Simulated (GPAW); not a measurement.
# Se K ELNES/XANES of TiSe2 (P-3m1) from DFT, part 3 of 3

Aim: the near-edge shape at the Se K edge of TiSe2 (P-3m1), and what the core hole does to it.

GPAW 26.7.0; X-ray absorption from dipole matrix elements to empty bands, plane-wave PAW LDA.

So far. Step 3 (Spectrum without a core hole, Se atom 1): Main maxima below 30 eV (height): 2.8 eV (1.46), 11.0 eV (1.38), 22.4 eV (0.89) and 27.4 eV (0.92). A K edge sees empty p states; the first features are Se p mixed into the empty d states of the Ti neighbours, and the broad ones above probably into the cations' higher empty bands. Step 5 (Spectrum with XCH, Se atom 1): Main maxima below 30 eV (height): 2.4 eV (1.26) and 9.6 eV (1.52). 

## 7. Spectrum with XCH, Se atom 1

A smaller cell brings the holes closer; here they are 3.5 Å apart.

Changed against the first core-hole run: supercell atoms from 9 to 3; the field's mesh follows (4×5×5 to 8×8×4).

xas.py

```python
import numpy as np
from ase import Atoms
from ase.parallel import parprint, paropen
from gpaw import GPAW, PW, FermiDirac, Mixer, MixerDif, setup_paths
from gpaw.test import gen
setup_paths.insert(0, '.')
gen('Se', name='fch1s', xcname='LDA', corehole=(1, 0, 1), write_xml=True)
from gpaw.mpi import world
world.barrier()

atoms = Atoms('Se2Ti',
    cell=[[3.536, 0, 0],
     [-1.768, 3.06226583, 0],
     [0, 0, 6.004]],
    scaled_positions=[[0.66666667, 0.33333333, 0.7448],
     [0.33333333, 0.66666667, 0.2552],
     [0, 0, 0]],
    pbc=True)
atoms.calc = calc = GPAW(legacy_gpaw=True, mode=PW(430, force_complex_dtype=True), xc='LDA', setups={0: 'fch1s'},
    kpts={'size': (8, 8, 4), 'gamma': True}, occupations=FermiDirac(0.1),
    charge=-1, mixer=Mixer(0.1, 5, 50), maxiter=150,
    convergence={'density': 0.0001, 'eigenstates': 1e-6}, txt='scf.txt')
energy = atoms.get_potential_energy() + calc.get_reference_energy()
ef = calc.get_fermi_level()
out = dict(energy=energy, fermi=ef, forces=atoms.get_forces().tolist())
parprint(f'all-electron energy {energy:.4f} eV, Fermi level {ef:.4f} eV')
ev = np.array([[calc.get_eigenvalues(k, s) for k in range(len(calc.get_ibz_k_points()))] for s in range(calc.get_number_of_spins())])
out['homo'], out['lumo'], out['counts'] = ev[ev < ef].max(), ev[ev > ef].min(), sorted(set((ev < ef).sum((0, 2)).tolist()))
out['filled'] = (ev[:, 0] < ef).sum(1).tolist()

from ase.units import Ha
from gpaw.xas import dipole_matrix_elements
nb = int(calc.get_number_of_electrons() / 2) + 47
top, nb = nb, nb + 8 + nb // 12
nscf = calc.fixed_density(kpts={'size': (8, 8, 5), 'gamma': True}, nbands=nb,
    convergence={'bands': top, 'eigenstates': 5e-3}, maxiter=60, txt='nscf.txt')
cell = atoms.cell.array
ops = [cell.T @ U.T @ np.linalg.inv(cell.T) for U in nscf.wfs.kd.symmetry.op_scc]
E = np.arange(-6, 34, 0.1)
fwhm = np.interp(E, [4, 25], [2.33, 3.5])
Y, X, zero, highest = 0, 0, 1e9, 1e9
for spin in range(nscf.get_number_of_spins()):
    wfs = nscf.wfs
    mine = wfs.bd.get_slice()  # this rank's bands
    A = dipole_matrix_elements(wfs.setups[0])
    eps = np.zeros((wfs.kd.nibzkpts, nb))
    d = np.zeros((3, A.shape[1], wfs.kd.nibzkpts, nb), complex)
    for kpt in wfs.kpt_u:
        if kpt.s == spin and 0 in kpt.P_ani:
            eps[kpt.k, mine] = kpt.eps_n * Ha
            d[:, :, kpt.k, mine] = (kpt.weight * wfs.nspins / 2) ** 0.5 * np.inner(A, kpt.P_ani[0])
    world.sum(eps)
    world.sum(d)
    T = np.einsum('amkn,bmkn->abkn', d, d.conj()).real
    T = sum(np.einsum('ai,ijkn,bj->abkn', R, T, R) for R in ops) / len(ops)
    empty = eps > ef
    zero, highest = min(zero, eps[empty].min()), min(highest, eps[:, top - 1].min())
    lines = [(eps, T, empty)] if spin == 0 else lines + [(eps, T, empty)]
for eps, T, empty in lines:
    f = np.einsum('aakn->akn', T).reshape(3, -1)
    x = eps.ravel() - zero
    w = np.interp(x, E, fwhm) / 2.35482
    g = np.exp(-0.5 * ((E[:, None] - x) / w) ** 2) / (w * (2 * np.pi) ** 0.5)
    Y = Y + (f * empty.ravel()) @ g.T
    X = X + (f * ~empty.ravel()) @ g.T
out.update(E=E.round(2).tolist(), xas=Y.tolist(), xes=X.tolist(), zero=zero, valid=highest - zero, nk=len(eps), nb=nb)
for i in range(0, len(E), 10):
    parprint(f'{E[i]:7.2f}', *(f'{v:10.3e}' for v in Y[:, i]))
import json
with paropen('out.json', 'w') as f:
    json.dump(out, f)
```

Launch:

```
OMP_NUM_THREADS=1 mpirun -n 4 gpaw python xas.py
```

Numbers of over 12 decimals in the logs are rounded to 6 here.

Log:

```text
Input parameters:
  charge: -1
  convergence: {density: 0.0001,
                eigenstates: 1e-06}
  kpts: {gamma: True,
         size: (8, 8, 4)}
  maxiter: 150
  mixer: {backend: pulay,
          beta: 0.1,
          method: separate,
          nmaxold: 5,
          weight: 50}
  mode: {ecut: 430.0,
         force_complex_dtype: True,
         name: pw}
  occupations: {fixmagmom: False,
[...]
*p    :     0.350513
*d    :     0.000000
--------------------------------

Diagonalizing with gridspacing h=0.050

state   all-electron     PAW
-------------------------------
4s:      -1.105925    -1.106630
4p:      -0.649487    -0.650084
*d:                   -0.134651
*f:                   -0.017877
-------------------------------
all-electron energy -142557.0682 eV, Fermi level 6.8361 eV
[...]
32.00  9.782e-08  9.642e-08  1.056e-07
  33.00  1.007e-07  9.782e-08  1.022e-07
[key lines of the parts left out:]
Converged after 20 iterations.
Dipole moment: (0.016821, -0.006542, 0.267725) |e|*Ang
Free energy:    -29.994901
Fermi level: 6.83610
```

Run time: 19 s. Hardware: 4 MPI ranks of AMD EPYC 9R14 (Zen 4), shared host; peak memory 0.24 GiB; 75 s of CPU time.

These settings depart from the first run's and aren't meant as converged.

The scaled spectrum changes by 13 % r.m.s. The highest intensity below 24 eV goes from 9.6 eV (1.52) to 9.4 eV (1.56).

| E (eV) | first run | this run |
| --- | --- | --- |
| -2.0 | 0.02 | 0.02 |
| -0.5 | 0.30 | 0.33 |
| 1.0 | 0.95 | 0.92 |
| 2.5 | 1.25 | 1.02 |
| 4.0 | 0.58 | 0.51 |
| 5.5 | 0.43 | 0.77 |
| 7.0 | 0.98 | 1.25 |
| 8.5 | 1.42 | 1.52 |
| 10.0 | 1.51 | 1.54 |
| 11.5 | 1.33 | 1.25 |
| 13.0 | 1.08 | 0.92 |
| 14.5 | 0.97 | 0.84 |
| 16.0 | 0.88 | 0.82 |
| 17.5 | 0.82 | 0.79 |
| 19.0 | 0.86 | 0.90 |
| 20.5 | 0.94 | 1.03 |
| 22.0 | 0.94 | 0.98 |
| 23.5 | 0.94 | 0.94 |
| 25.0 | 0.96 | 1.00 |
| 26.5 | 1.00 | 0.98 |
| 28.0 | 1.03 | 0.98 |
| 29.5 | 1.05 | 1.10 |
| 31.0 | 1.11 | 1.18 |

## 8. With and without the hole

Both curves are counted from their own zero, so only the shift of weight within the empty states shows.

| E (eV) | no hole | XCH |
| --- | --- | --- |
| -2.0 | 0.02 | 0.02 |
| -1.0 | 0.18 | 0.14 |
| 0.0 | 0.61 | 0.51 |
| 1.0 | 1.09 | 0.95 |
| 2.0 | 1.35 | 1.23 |
| 3.0 | 1.45 | 1.13 |
| 4.0 | 0.99 | 0.58 |
| 5.0 | 0.41 | 0.34 |
| 6.0 | 0.39 | 0.59 |
| 7.0 | 0.69 | 0.98 |
| 8.0 | 0.98 | 1.31 |
| 9.0 | 1.20 | 1.49 |
| 10.0 | 1.34 | 1.51 |
| 11.0 | 1.38 | 1.42 |
| 12.0 | 1.32 | 1.24 |
| 13.0 | 1.18 | 1.08 |
| 14.0 | 1.07 | 1.00 |
| 15.0 | 0.98 | 0.94 |
| 16.0 | 0.89 | 0.88 |
| 17.0 | 0.84 | 0.83 |
| 18.0 | 0.82 | 0.82 |
| 19.0 | 0.81 | 0.86 |
| 20.0 | 0.80 | 0.92 |
| 21.0 | 0.83 | 0.94 |
| 22.0 | 0.88 | 0.94 |
| 23.0 | 0.88 | 0.94 |
| 24.0 | 0.83 | 0.94 |
| 25.0 | 0.82 | 0.96 |
| 26.0 | 0.87 | 0.99 |
| 27.0 | 0.91 | 1.01 |
| 28.0 | 0.91 | 1.03 |
| 29.0 | 0.89 | 1.04 |
| 30.0 | 0.90 | 1.07 |
| 31.0 | 0.96 | 1.11 |
| 32.0 | 1.02 | 1.15 |

With each curve scaled to its own mean, the area from −2 to 6 eV with the hole is 5.2 against 6.3, and the centre of weight from −1 to 20 eV moves by +0.3 eV (first and strongest maxima below 20 eV: 2.8 eV (1.46) and 11.0 eV (1.38) without the hole, 2.4 eV (1.26) and 9.6 eV (1.52) with it): the near-edge weight falls against the higher-lying part.

## 9. Outcome

* absorber and edge: Se K, atom 1 of the ground-state input (counted from 1)
* surroundings: 3 Ti at 2.55 Å (pyramidal, site symmetry 3m)
* highest intensity below 24 eV: 9.6 eV above the zero, height 1.52

In words: The Se K edge of atom 1, with 3 Ti at 2.55 Å (pyramidal, site symmetry 3m), has its highest intensity of the first 24 eV at 9.6 eV above the zero, 1.5 times the mean level of the first 20 eV (Gaussian full width 2.33 eV up to 4 eV, rising linearly to 3.5 eV at 25 eV). With each curve scaled to its own mean, the area from −2 to 6 eV with the hole is 5.2 against 6.3, and the centre of weight from −1 to 20 eV moves by +0.3 eV (first and strongest maxima below 20 eV: 2.8 eV (1.46) and 11.0 eV (1.38) without the hole, 2.4 eV (1.26) and 9.6 eV (1.52) with it): the near-edge weight falls against the higher-lying part. A cell with holes 3.5 Å apart changes the curve by 13 % r.m.s. (9 % after the best shift). At the Se K edge of atom 1 polarisation matters most near 1.0 eV, where the curves differ by 0.3 on this scale. 1 further run of this session is left out of this account as redundant. The script folds with a Gaussian, whereas the core hole's own line is a Lorentzian, so the onset is too steep and the first peak too high. The unit cell's mesh shows no gap over 0.35 eV. That is right for a metallic compound; for a small-gap or correlated insulator it would be the fault of the functional or of the assumed magnetic order, and the hole would be screened too well. The holes are only 6.0 Å apart, so the shape is probably not converged with cell size; no larger cell was run here. The structure is a published determination, not relaxed.

[Banner, clock and machine lines of the logs are left out without a mark of their own.]

[Logs are printed without paths, hosts, clocks, repeated set-up lines and the standing remarks that a program may print on its own settings, such as how far it seeks lower states.]

[Hosts, paths, dates, database ids (printed as entryN), source tags and the programs' standing remarks are cut or masked in the printed files.]

[Lists of maxima count a maximum above −3 eV only where it reaches 4 % of the highest in the window and stands out from its surroundings by 2 % of it (1.5 % where it reaches 55 %); shoulders and weaker maxima are passed over, and of the rest the first, up to two pre-edge ones and the few strongest are named.]
